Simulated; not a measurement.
# The vacancy V_O in CaO (Fm-3m) at charge −1

Aim: the structure, spin and electronic states of V_O in CaO (Fm-3m) with charge −1. The model is a cell of 54 host atoms with 1 O taken out.

Method: plane-wave PAW DFT, r2SCAN; relaxation and single points of a defect supercell at fixed charge in a uniform background.

## (1) The starting structure

The cell holds 53 atoms: 27 Ca and 26 O. Its edges and angles: a = 10.173 Å, b = 10.173 Å, c = 10.173 Å, α = 60.0°, β = 60.0°, γ = 60.0°. It derives from CaO (space group Fm-3m). Nearest the centre at fractional (0.500, 0.500, 0.500): Ca46 at 2.40 Å, Ca50 at 2.40 Å, Ca34 at 2.40 Å, Ca28 at 2.40 Å, Ca44 at 2.40 Å, Ca32 at 2.40 Å, O22 at 3.39 Å, O24 at 3.39 Å. The cell carries charge −1.

Screening for the image-charge correction: ε∞ = 3.85, ε0 = 16.67, computed on the host (DFPT, PBEsol, on the r2SCAN cell), and a cell off the functional's own equilibrium shifts the ionic part.

The cell's shortest repeat is 10.2 Å.

The run is spin-polarised, with the moment locked to 1 μB.

## (2) Relaxation, r2SCAN

Each atom starts 0.05 Å or so off its site in a random direction: a symmetric start keeps its symmetry, and would miss off-centre moves and Jahn–Teller distortions. Forces are taken at one point at (¼, ¼, ¼). The cell holds 1 electron more than the neutral one, with a uniform background that keeps it neutral on the whole. The electron count is odd, so at least one spin is unpaired; this run locks the moment at 1 μB.

File qm1_M1.relax/input.yaml:

```yaml
crystal:
  lattice:
    - [0.0, 7.19307716, 7.19307716]
    - [7.19307716, 0.0, 7.19307716]
    - [7.19307716, 7.19307716, 0.0]
  atoms:
    - { symbol: Ca, position: [0.0, 0.0, 0.0] }
    - { symbol: O, position: [0.16666667, 0.16666667, 0.16666667] }
    - { symbol: Ca, position: [0.0, 0.0, 0.33333333] }
    - { symbol: O, position: [0.16666667, 0.16666667, 0.5] }
    - { symbol: Ca, position: [0.0, 0.0, 0.66666667] }
    - { symbol: O, position: [0.16666667, 0.16666667, 0.83333333] }
    - { symbol: Ca, position: [0.0, 0.33333333, 0.0] }
    - { symbol: O, position: [0.16666667, 0.5, 0.16666667] }
    - { symbol: Ca, position: [0.0, 0.33333333, 0.33333333] }
    - { symbol: O, position: [0.16666667, 0.5, 0.5] }
    - { symbol: Ca, position: [0.0, 0.33333333, 0.66666667] }
    - { symbol: O, position: [0.16666667, 0.5, 0.83333333] }
    - { symbol: Ca, position: [0.0, 0.66666667, 0.0] }
    - { symbol: O, position: [0.16666667, 0.83333333, 0.16666667] }
    - { symbol: Ca, position: [0.0, 0.66666667, 0.33333333] }
    - { symbol: O, position: [0.16666667, 0.83333333, 0.5] }
    - { symbol: Ca, position: [0.0, 0.66666667, 0.66666667] }
    - { symbol: O, position: [0.16666667, 0.83333333, 0.83333333] }
    - { symbol: Ca, position: [0.33333333, 0.0, 0.0] }
    - { symbol: O, position: [0.5, 0.16666667, 0.16666667] }
    - { symbol: Ca, position: [0.33333333, 0.0, 0.33333333] }
    - { symbol: O, position: [0.5, 0.16666667, 0.5] }
    - { symbol: Ca, position: [0.33333333, 0.0, 0.66666667] }
    - { symbol: O, position: [0.5, 0.16666667, 0.83333333] }
    - { symbol: Ca, position: [0.33333333, 0.33333333, 0.0] }
    - { symbol: O, position: [0.5, 0.5, 0.16666667] }
    - { symbol: Ca, position: [0.33333333, 0.33333333, 0.33333333] }
    - { symbol: Ca, position: [0.33333333, 0.33333333, 0.66666667] }
    - { symbol: O, position: [0.5, 0.5, 0.83333333] }
    - { symbol: Ca, position: [0.33333333, 0.66666667, 0.0] }
    - { symbol: O, position: [0.5, 0.83333333, 0.16666667] }
    - { symbol: Ca, position: [0.33333333, 0.66666667, 0.33333333] }
    - { symbol: O, position: [0.5, 0.83333333, 0.5] }
    - { symbol: Ca, position: [0.33333333, 0.66666667, 0.66666667] }
    - { symbol: O, position: [0.5, 0.83333333, 0.83333333] }
    - { symbol: Ca, position: [0.66666667, 0.0, 0.0] }
    - { symbol: O, position: [0.83333333, 0.16666667, 0.16666667] }
    - { symbol: Ca, position: [0.66666667, 0.0, 0.33333333] }
    - { symbol: O, position: [0.83333333, 0.16666667, 0.5] }
    - { symbol: Ca, position: [0.66666667, 0.0, 0.66666667] }
    - { symbol: O, position: [0.83333333, 0.16666667, 0.83333333] }
    - { symbol: Ca, position: [0.66666667, 0.33333333, 0.0] }
    - { symbol: O, position: [0.83333333, 0.5, 0.16666667] }
    - { symbol: Ca, position: [0.66666667, 0.33333333, 0.33333333] }
    - { symbol: O, position: [0.83333333, 0.5, 0.5] }
    - { symbol: Ca, position: [0.66666667, 0.33333333, 0.66666667] }
    - { symbol: O, position: [0.83333333, 0.5, 0.83333333] }
    - { symbol: Ca, position: [0.66666667, 0.66666667, 0.0] }
    - { symbol: O, position: [0.83333333, 0.83333333, 0.16666667] }
    - { symbol: Ca, position: [0.66666667, 0.66666667, 0.33333333] }
    - { symbol: O, position: [0.83333333, 0.83333333, 0.5] }
    - { symbol: Ca, position: [0.66666667, 0.66666667, 0.66666667] }
    - { symbol: O, position: [0.83333333, 0.83333333, 0.83333333] }
  host:
    repeats: [3, 3, 3]
    atoms:
      - { symbol: Ca, position: [0.0, 0.0, 0.0] }
      - { symbol: O, position: [0.5, 0.5, 0.5] }
total_charge: -1
basis:
  ecutwfc: 500
  xc_grid: 2
hamiltonian:
  xc: r2scan
  pseudopotentials: { kind: paw, paw: { folder: soft_1 } }
kpoints:
  mp_grid: { grid: [1, 1, 1], shift: [0.25, 0.25, 0.25] }
magnetization:
  spin_polarized: true
  initial_magnetization: 1
  spin_locking: { lock_magnetization: hard }
scf:
  occupations: { method: fixed }
  max_iter: 80
output:
  forces: true
  charged_corrections:
    epsilon: 3.85
    static_epsilon: 16.67
    defect_position: [0.5, 0.5, 0.5]
relax:
  f_tol: 0.02
  max_steps: 80
  random_displacement: { amplitude: 0.05, seed: 4570 }
checkpoint:
  write: "../qm1_M1.relax.run"
  compress: false
  write_wavefunctions: true
  write_every: 100000
```

Started as:

```
dft run input.yaml --threads 8 --pin off --max-ram 15073MiB --backend cpu --events-out ev --progress --plain --runs-dir out
```

Numbers of over 12 decimals in the logs are rounded to 6 here.

What it wrote:

```text
[... repeated set-up lines and file paths are left out, and long positions are rounded to six places ...]
Warning: This run holds its total moment fixed (magnetization.spin_locking.lock_magnetization: hard) and mixes its density by anderson or broyden (scf.mixing.algorithm, typed or taken by auto). [...]
Engine: dft, aarch64-unknown-linux-gnu
Pseudopotentials: kind: paw
Pseudopotential: Ca, paw, valence charge 10, recommended cutoff 500 eV (meta_gga), soft_1/Ca.paw
Pseudopotential: O, paw, valence charge 6, recommended cutoff 500 eV (meta_gga), soft_1/O.paw
Functional definition: r2SCAN
  parameter k0 = 0.174
  parameter k1 = 0.065
  parameter a1 = 4.9479
  exchange = r2scan_x(k0 = k0, k1 = k1, a1 = a1)
  correlation = r2scan_c
Crystal: 53 atoms, lattice volume = 744.345 Å³
Basis set: ecut = 500 eV, 18883 PW (Γ), exchange–correlation on 150×150×150 points (8 copies of the dense FFT grid, shifted against one another)
Bands: 267, of which v1, the nominal top of the filled ones, is band 214 counted from 1 (213 counted from 0)
Symmetry: 1 space group operations
k-points: 1
Non-local potential: Ca, projectors of the file, l = 0: 3, l = 1: 2, l = 2: 2
Non-local potential: O, projectors of the file, l = 0: 2, l = 1: 2, l = 2: 1
PAW form: soft (Blöchl's): semilocal exchange-correlation on the pseudo side does not see the compensation charge
PAW frozen core: Ca, regenerated for the run's functional (the file was generated under x = pbe(κ = 0.804, μ = 0.219515), c = pbe(β = 0.066725))
PAW frozen core: O, regenerated for the run's functional (the file was generated under x = pbe(κ = 0.804, μ = 0.219515), c = pbe(β = 0.066725))
PAW one-centre angular grid: Ca, 302 points (default); XC on 160 Gauss nodes
PAW one-centre angular grid: O, 302 points (default); XC on 160 Gauss nodes
Initial density: superposition of atomic densities (chi_scale 0.1, normalization cell, long waves kept (reshape's long-wave potential 0.32 eV rms))
Starting moments: Σ|m| = 1 μB on 53 of 53 sites
Initial wavefunctions: pseudopotential atomic-orbital guess
Functional: x = r2scan, c = r2scan; τ floored in thin density (d = 2e-4 eV/Å³)
SCF iter   1: F=—  HF=-64060.798255 eV  |F-HF|=—  |Δ(HF+E_count)|=         —  Δρ=4.73e-2 (↑4.73e-2 ↓4.63e-2)  dr2=6.25e1  dr2_τ=3.19e-1  dr2_m=1.58e-2  M=1.000 μB ∫|m|=1.008 μB  β_m=1.20  ethr=3.10e-3  ⟨swp⟩=11.0  Hψ=2854  notcnv=0  defer=98
preconditioner: auto → Resta (q_TF=auto, 2.487 Å⁻¹)  ε∞=3.1  [insulator: Δε(μ)=0.085 eV  Ē_g=18.254 eV  n_scr=180 (ndim 8)  ℏωp=26.3 eV  f_vac=0.000  ε∞_Penn≈3.1]
spin=Collinear: Resta preconditioning applied to the charge; magnetization (m = ρ↑ − ρ↓) channel mixes plain (no charge-response kernel on spin).
SCF iter   2: F=—  HF=-64053.290511 eV  |F-HF|=—  |Δ(HF+E_count)|=    7.51e0  Δρ=1.80e-2 (↑1.80e-2 ↓1.80e-2)  dr2=1.10e1  dr2_τ=2.44e-1  dr2_m=1.84e-3  M=1.000 μB ∫|m|=1.066 μB  β_m=1.20  ethr=3.10e-3  ⟨swp⟩=6.0  Hψ=1488  notcnv=0  defer=103  κ⁻¹=1.0e0(r=1)
SCF iter   3: F=—  HF=-64053.088479 eV  |F-HF|=—  |Δ(HF+E_count)|=   2.02e-1  Δρ=1.13e-2 (↑1.13e-2 ↓1.13e-2)  dr2=4.45e0  dr2_τ=4.70e-2  dr2_m=5.76e-4  M=1.000 μB ∫|m|=1.102 μB  β_m=1.20  ethr=2.57e-3  ⟨swp⟩=4.0  Hψ=1065  notcnv=0  defer=103  κ⁻¹=3.0e-2(r=2)
SCF iter   4: F=—  HF=-64054.370017 eV  |F-HF|=—  |Δ(HF+E_count)|=    1.28e0  Δρ=4.79e-3 (↑4.76e-3 ↓4.79e-3)  dr2=6.48e-1  dr2_τ=8.53e-3  dr2_m=7.16e-4  M=1.000 μB ∫|m|=1.143 μB  β_m=1.20  ethr=1.04e-3  ⟨swp⟩=3.5  Hψ=1184  notcnv=0  defer=104  κ⁻¹=6.4e-3(r=3)
SCF iter   5: F=—  HF=-64054.553341 eV  |F-HF|=—  |Δ(HF+E_count)|=   1.83e-1  Δρ=2.68e-3 (↑2.68e-3 ↓2.67e-3)  dr2=1.41e-1  dr2_τ=3.03e-3  dr2_m=1.25e-4  M=1.000 μB ∫|m|=1.171 μB  β_m=1.20  ethr=1.52e-4  ⟨swp⟩=3.0  Hψ=836  notcnv=0  defer=102  κ⁻¹=6.8e-4(r=4)
SCF iter   6: F=—  HF=-64054.590347 eV  |F-HF|=—  |Δ(HF+E_count)|=   3.70e-2  Δρ=7.28e-4 (↑6.61e-4 ↓7.28e-4)  dr2=1.05e-2  dr2_τ=2.07e-4  dr2_m=1.55e-4  M=1.000 μB ∫|m|=1.161 μB  β_m=1.20  ethr=3.30e-5  ⟨swp⟩=4.0  Hψ=779  notcnv=0  defer=103  κ⁻¹=1.3e-4(r=5)
SCF iter   7: F=—  HF=-64054.595273 eV  |F-HF|=—  |Δ(HF+E_count)|=   4.93e-3  Δρ=3.29e-4 (↑3.00e-4 ↓3.29e-4)  dr2=2.13e-3  dr2_τ=5.72e-5  dr2_m=2.23e-5  M=1.000 μB ∫|m|=1.153 μB  β_m=1.20  ethr=2.47e-6  ⟨swp⟩=2.5  Hψ=605  notcnv=0  defer=103  κ⁻¹=3.1e-5(r=6)
SCF iter   8: F=—  HF=-64054.598396 eV  |F-HF|=—  |Δ(HF+E_count)|=   3.12e-3  Δρ=1.61e-4 (↑1.60e-4 ↓1.61e-4)  dr2=4.26e-4  dr2_τ=1.58e-5  dr2_m=7.76e-6  M=1.000 μB ∫|m|=1.148 μB  β_m=1.20  ethr=4.98e-7  ⟨swp⟩=2.5  Hψ=862  notcnv=0  defer=103  κ⁻¹=7.5e-6(r=7)
SCF iter   9: F=—  HF=-64054.598778 eV  |F-HF|=—  |Δ(HF+E_count)|=   3.82e-4  Δρ=7.96e-5 (↑7.86e-5 ↓7.96e-5)  dr2=9.89e-5  dr2_τ=3.34e-6  dr2_m=2.28e-6  M=1.000 μB ∫|m|=1.147 μB  β_m=1.20  ethr=9.98e-8  ⟨swp⟩=3.0  Hψ=685  notcnv=0  defer=103  κ⁻¹=1.6e-6(r=8)
SCF iter  10: F=—  HF=-64054.598873 eV  |F-HF|=—  |Δ(HF+E_count)|=   9.50e-5  Δρ=4.10e-5 (↑4.10e-5 ↓3.76e-5)  dr2=3.36e-5  dr2_τ=5.83e-7  dr2_m=4.46e-7  M=1.000 μB ∫|m|=1.146 μB  β_m=1.20  ethr=2.32e-8  ⟨swp⟩=3.5  Hψ=867  notcnv=0  defer=103  κ⁻¹=2.3e-6(r=8)
SCF iter  11: F=—  HF=-64054.598887 eV  |F-HF|=—  |Δ(HF+E_count)|=   1.41e-5  Δρ=2.17e-5 (↑2.17e-5 ↓1.87e-5)  dr2=1.29e-5  dr2_τ=1.09e-7  dr2_m=1.31e-7  M=1.000 μB ∫|m|=1.145 μB  β_m=1.20  ethr=7.87e-9  ⟨swp⟩=3.0  Hψ=685  notcnv=0  defer=103  κ⁻¹=1.2e-6(r=8)
SCF iter  12: F=-64054.598891 eV  HF=-64054.598890 eV  |F-HF|=8.72e-7  |Δ(HF+E_count)|=   3.34e-6  Δρ=8.62e-6 (↑8.62e-6 ↓8.43e-6)  dr2=2.02e-6  dr2_τ=3.38e-8  dr2_m=4.08e-8  M=1.000 μB ∫|m|=1.145 μB  ethr=2.34e-9  ⟨swp⟩=5.5  Hψ=1349  notcnv=0
SCF 1 converged in 12 iterations: F = -64054.598891 eV  dr2 = 2.02e-6
  greatest PAW one-centre occupation: 0.995 electrons in one spin orbital (limit 2), on the Ca atom at site 43 (counted from 0), in its partial waves of l = 0
relax step   1: F+E_penalty+E_count = -64054.59889102 eV  Δ(F+E_penalty+E_count) = +0.000e0 eV  max|allowed force component| = 7.069e-1 eV/Å  Δτ_max = 0.0000 Å  (12 SCF iters, dr2 threshold 1.00e-5 eV, accepted)
[... the SCF cycles and remarks between the steps are left out from here to the last step ...]
relax step   2: F+E_penalty+E_count = -64054.52312909 eV  Δ(F+E_penalty+E_count) = +7.576e-2 eV  max|allowed force component| = 9.037e-1 eV/Å  Δτ_max = 0.1628 Å  (9 SCF iters, dr2 threshold 3.12e-5 eV, rejected (line search))
relax step   3: F+E_penalty+E_count = -64055.08951388 eV  Δ(F+E_penalty+E_count) = -4.906e-1 eV  max|allowed force component| = 6.661e-2 eV/Å  Δτ_max = 0.0767 Å  (18 SCF iters, accepted)
[...]
SCF iter   4: F=—  HF=-64055.091248 eV  |F-HF|=—  |Δ(HF+E_count)|=   1.96e-5  Δρ=3.38e-5 (↑2.97e-5 ↓3.38e-5)  dr2=3.06e-5  dr2_τ=3.95e-7  dr2_m=9.01e-8  M=1.000 μB ∫|m|=1.138 μB  β_m=1.20  ethr=3.43e-8  ⟨swp⟩=2.0  Hψ=792  notcnv=0  defer=96  κ⁻¹=2.5e-3(r=3)
SCF iter   5: F=—  HF=-64055.092695 eV  |F-HF|=—  |Δ(HF+E_count)|=   1.45e-3  Δρ=1.21e-5 (↑1.12e-5 ↓1.21e-5)  dr2=3.95e-6  dr2_τ=6.01e-8  dr2_m=1.85e-8  M=1.000 μB ∫|m|=1.138 μB  β_m=1.20  ethr=7.16e-9  ⟨swp⟩=2.0  Hψ=597  notcnv=0  defer=96  κ⁻¹=3.7e-4(r=4)
SCF iter   6: F=—  HF=-64055.092695 eV  |F-HF|=—  |Δ(HF+E_count)|=   2.48e-7  Δρ=4.43e-6 (↑4.16e-6 ↓4.43e-6)  dr2=5.31e-7  dr2_τ=7.75e-9  dr2_m=5.98e-9  M=1.000 μB ∫|m|=1.138 μB  β_m=1.20  ethr=9.26e-10  ⟨swp⟩=2.0  Hψ=810  notcnv=0  defer=96  κ⁻¹=5.4e-5(r=5)
SCF iter   7: F=—  HF=-64055.092695 eV  |F-HF|=—  |Δ(HF+E_count)|=   1.21e-7  Δρ=2.48e-6 (↑2.32e-6 ↓2.48e-6)  dr2=1.15e-7  dr2_τ=2.28e-9  dr2_m=3.76e-9  M=1.000 μB ∫|m|=1.138 μB  β_m=1.20  ethr=1.24e-10  ⟨swp⟩=2.0  Hψ=597  notcnv=0  defer=96  κ⁻¹=2.7e-5(r=6)
SCF iter   8: F=—  HF=-64055.092695 eV  |F-HF|=—  |Δ(HF+E_count)|=   6.46e-8  Δρ=1.26e-6 (↑1.26e-6 ↓1.23e-6)  dr2=2.20e-8  dr2_τ=7.05e-10  dr2_m=6.17e-10  M=1.000 μB ∫|m|=1.138 μB  β_m=1.20  ethr=2.34e-11  ⟨swp⟩=3.0  Hψ=1391  notcnv=0  κ⁻¹=3.1e-6(r=7)
SCF iter   9: F=-64055.092695 eV  HF=-64055.092695 eV  |F-HF|=5.33e-9  |Δ(HF+E_count)|=   1.27e-8  Δρ=9.28e-7 (↑9.28e-7 ↓8.22e-7)  dr2=1.22e-8  dr2_τ=3.61e-10  dr2_m=2.19e-10  M=1.000 μB ∫|m|=1.138 μB  ethr=5.15e-12  ⟨swp⟩=3.0  Hψ=971  notcnv=0
SCF 6 converged in 9 iterations: F = -64055.092695 eV  dr2 = 1.22e-8
relax step   6: F+E_penalty+E_count = -64055.09269516 eV  Δ(F+E_penalty+E_count) = -2.518e-4 eV  max|allowed force component| = 1.636e-2 eV/Å  Δτ_max = 0.0046 Å  (9 SCF iters, accepted)
NSCF: frozen V_eff on 1 k-points
the band table was solved once a step of the walk had ended and its energy, with any forces and stress, was formed, with the checks that follow a solve (2456 applications of the Hamiltonian). They found nothing against the state; [...]
iter 1 solved again at ethr=2.87e-12 eV; its pass at ethr=3.10e-3 eV (dr2=1.23e-8 eV) is discarded
SCF iter   1: F=—  HF=-64055.092695 eV  |F-HF|=—  |Δ(HF+E_count)|=         —  Δρ=9.29e-7 (↑9.29e-7 ↓8.23e-7)  dr2=1.22e-8  dr2_τ=3.62e-10  dr2_m=2.26e-10  M=1.000 μB ∫|m|=1.138 μB  β_m=1.20  ethr=2.87e-12  ⟨swp⟩=3.0  Hψ=1913  notcnv=0
SCF iter   2: F=-64055.092695 eV  HF=-64055.092695 eV  |F-HF|=3.32e-9  |Δ(HF+E_count)|=   4.22e-9  Δρ=7.32e-7 (↑7.32e-7 ↓6.38e-7)  dr2=9.79e-9  dr2_τ=1.99e-10  dr2_m=8.26e-11  M=1.000 μB ∫|m|=1.138 μB  ethr=2.87e-12  ⟨swp⟩=2.0  Hψ=969  notcnv=0
SCF 7 converged in 2 iterations: F = -64055.092695 eV  dr2 = 9.79e-9
NSCF: frozen V_eff on 1 k-points
the band table was solved once a step of the walk had ended and its energy, with any forces and stress, was formed, with the checks that follow a solve (1744 applications of the Hamiltonian). They found nothing against the state; [...]
SCF converged after 2 iterations
Stability not checked: this state was not tested for a lower state beside it, because the mixer in use, unlike msr1, does not test its closes by its own steps (another_mixer; see scf.mixing.algorithm and scf.lower_state_search)
Magnetization: 1.0000 μB (214.0000 up, 213.0000 down)
Absolute magnetization: 1.1393 μB (∫|ρ↑−ρ↓|, with the PAW one-centre terms)
Spin contamination: 0.0005 ħ² per cell (⟨S²⟩ above its minimum at these occupations)
Per-site moments (μB) at R_I (Å): [(0.013872, 0.984646), (-0.00137841, 0.989163), (0.014880, 0.982751), [... 50 left out ...]
Free energy (F): -64055.092695 eV
Harris-Foulkes:  -64055.092695 eV  (|F-HF|=3.32e-9)
Internal energy: -64055.092695 eV  (E = F + TS)
E sigma→0 (E₀):  -64055.092695 eV
Fermi energy:    11.923355 (↑ 11.923355, ↓ 10.495724) eV
--- Per-component energies (eV) ---
  E_band       = -3080.792291
  E_kinetic    = 11373.306248
  E_local      = -24233.808137  (includes V_loc(G=0)·N_el)
  E_nonlocal   = 3766.900372
  E_hartree    = 8100.371877
  E_xc         = -5340.991139
  E_vxc        = -7603.591322  (∫ρ·V_xc dr)
  E_paw        = -27804.409410  (= ΣΔE_a)
  E_vpaw       = -3050.398601  (= ΣTr[D̂ρ^β])
  E_aug_tail   = 0.006955  (compensation charges beyond the density's cutoff)
  E_vtau       = 466.048379  (kinetic-family band-sum trace: ∫τ·v_τ [+ j·A + Jᵃ·Aᵃ] dr)
  E_ewald      = -29909.681022
  E_core_change = -6.788439  (= ΣΔE_core)
  E_smearing   = -0.000000  (= −TS)
  E_closure    = -0.000000  (closes the sum)
  E_deformation_potential = -19.186714  (in the stress; not in F)
  Σ components = -64055.092695   (vs F -64055.092695, Δ=0.00e0)
--- Forces (eV/Å), atoms counted from 1 ---
  atom   1  Ca     0.00568626     0.00055935    -0.00860627
  atom   2  O     -0.00424123    -0.00138266     0.00715115
  [... 9 atoms left out ...]
  atom  12  O      0.00100401     0.00245632    -0.01358047
  [... 3 atoms left out ...]
  atom  16  O     -0.00915821     0.00045337     0.00724552
  [... 11 atoms left out ...]
  atom  28  Ca     0.00164640    -0.00649454     0.01055111
  atom  29  O      0.00460923     0.00533838    -0.00898296
  [... 1 atom left out ...]
  atom  31  O      0.01422449    -0.00290129     0.00185891
  atom  32  Ca    -0.01029461     0.00816476    -0.00065813
  [... 1 atom left out ...]
  atom  34  Ca    -0.00778120     0.01083171    -0.01104650
  [... 9 atoms left out ...]
  atom  44  Ca     0.00016504    -0.01278471    -0.00726514
  [... 1 atom left out ...]
  atom  46  Ca     0.01543137    -0.01079641     0.01594062
  [... 3 atoms left out ...]
  atom  50  Ca     0.00086734     0.00754975     0.00536415
  [... 3 atoms left out ...]
  max |Σ_I F_I| component: 4.48e-2 eV/Å
--- Charged-cell corrections in eV (Makov–Payne, q = -1.000 e, ε = 16.670) ---
  F (periodic)     = -64055.092695  (uncorrected; the corrections below are reported, never added to it)
  E_corr1          = +0.137647  (monopole, q²α_M/2εL)
  F Makov-Payne    = -64054.955048  (F + E_corr1; no measured alignment; for a localised charge, not one spread in a band: unchecked)
  no potential alignment in this run, which stands beside a crystal: run the host's input off dft write-host-input, and read the two finished runs by dft place-levels (neither reads a slab, a wire or a sheet, whose cell leaves a vacuum)
--- Band table (eV) ---
  k-point 0 ↑: bands = ["-31.6892", "-31.6461", "-31.6409", "-31.6337", [... 259 left out ...] "15.6768", "15.7312", "15.7433", "15.7623"]
  k-point 0 ↓: bands = ["-31.6678", "-31.6246", "-31.6189", "-31.6113", [... 259 left out ...] "15.7034", "15.7751", "15.7919", "15.7962"]
--- Relaxed structure (6 steps of the walk, 5 accepted, 0 SCFs on fresh bases) ---
  F+E_penalty+E_count = -64055.09269516 eV   max|allowed force component| = 1.636e-2 eV/Å
  atoms:
    - { symbol: Ca, position: [0.000300, 0.000234, -0.000339] }
    - { symbol: O, position: [0.166955, 0.166615, 0.166403] }
    [... 9 atoms left out ...]
    - { symbol: O, position: [0.166419, 0.500211, 0.833598] }
    [... 3 atoms left out ...]
    - { symbol: O, position: [0.165272, 0.834720, 0.500133] }
    [... 11 atoms left out ...]
    - { symbol: Ca, position: [0.330075, 0.328933, 0.670142] }
    - { symbol: O, position: [0.500133, 0.500821, 0.833692] }
    [... 1 atom left out ...]
    - { symbol: O, position: [0.500741, 0.834300, 0.164963] }
    - { symbol: Ca, position: [0.328787, 0.671173, 0.329079] }
    [... 1 atom left out ...]
    - { symbol: Ca, position: [0.329848, 0.671514, 0.669837] }
    [... 9 atoms left out ...]
    - { symbol: Ca, position: [0.670955, 0.329495, 0.328834] }
    [... 1 atom left out ...]
    - { symbol: Ca, position: [0.671210, 0.328762, 0.671185] }
    [... 3 atoms left out ...]
    - { symbol: Ca, position: [0.671074, 0.670534, 0.329434] }
    [... 3 atoms left out ...]
```

Run time: 5.1 min. Hardware: 8 threads of Arm Neoverse N1, shared host; peak memory 3.2 GiB.

Step by step:

| step | energy less that of the first step (eV) | largest force component (eV/Å) |
| --- | --- | --- |
| 1 | 0.0000 | 0.7069 |
| 2 | 0.0758 | 0.9037 |
| 3 | -0.4906 | 0.0666 |
| 4 | -0.4932 | 0.0242 |
| 5 | -0.4936 | 0.0225 |
| 6 | -0.4938 | 0.0164 |

Relaxation step 2 was tried and not accepted.

The atoms that moved most (Å, from the sites as typed, ahead of the random displacement, the mean shift of all atoms taken out):

| atom | dx | dy | dz | length |
| --- | --- | --- | --- | --- |
| Ca46 | 0.001 | 0.065 | -0.003 | 0.065 |
| Ca32 | 0.003 | -0.064 | -0.003 | 0.064 |
| Ca34 | 0.059 | -0.003 | 0.007 | 0.059 |
| Ca44 | -0.059 | -0.002 | 0.000 | 0.059 |
| Ca28 | -0.006 | 0.001 | -0.058 | 0.058 |
| Ca50 | 0.001 | 0.003 | 0.056 | 0.057 |
| O16 | 0.012 | -0.009 | -0.003 | 0.016 |
| O39 | -0.010 | 0.008 | 0.004 | 0.013 |

The largest force component ends at 0.0164 eV/Å, within the tolerance of 0.02 eV/Å. The energy fell by 0.49 eV, counted from the randomly displaced start.

The atoms nearest to the centre after the run:

| atom | distance (Å) |
| --- | --- |
| Ca28 | 2.453 |
| Ca34 | 2.455 |
| Ca50 | 2.457 |
| Ca44 | 2.458 |
| Ca32 | 2.461 |
| Ca46 | 2.463 |
| O12 | 3.393 |
| O22 | 3.395 |
| O10 | 3.399 |
| O33 | 3.399 |
| O29 | 3.399 |
| O24 | 3.400 |
| O43 | 3.401 |
| O26 | 3.401 |
| O45 | 3.402 |
| O31 | 3.404 |

(Part 1 of 2 ends here.)

[Logs are printed without paths, hosts, clocks, repeated set-up lines and the standing remarks that a program may print on its own settings, such as how far it seeks lower states.]

[Hosts, paths, dates, database ids (printed as entryN), source tags and the programs' standing remarks are cut or masked in the printed files.]

[A defect's name tells the site on which it was built; relaxed atoms can leave that site.]

[For some hosts the program warned that the k-mesh of the response run may be too coarse for force constants and the static dielectric constant; such warnings are not shown here.]
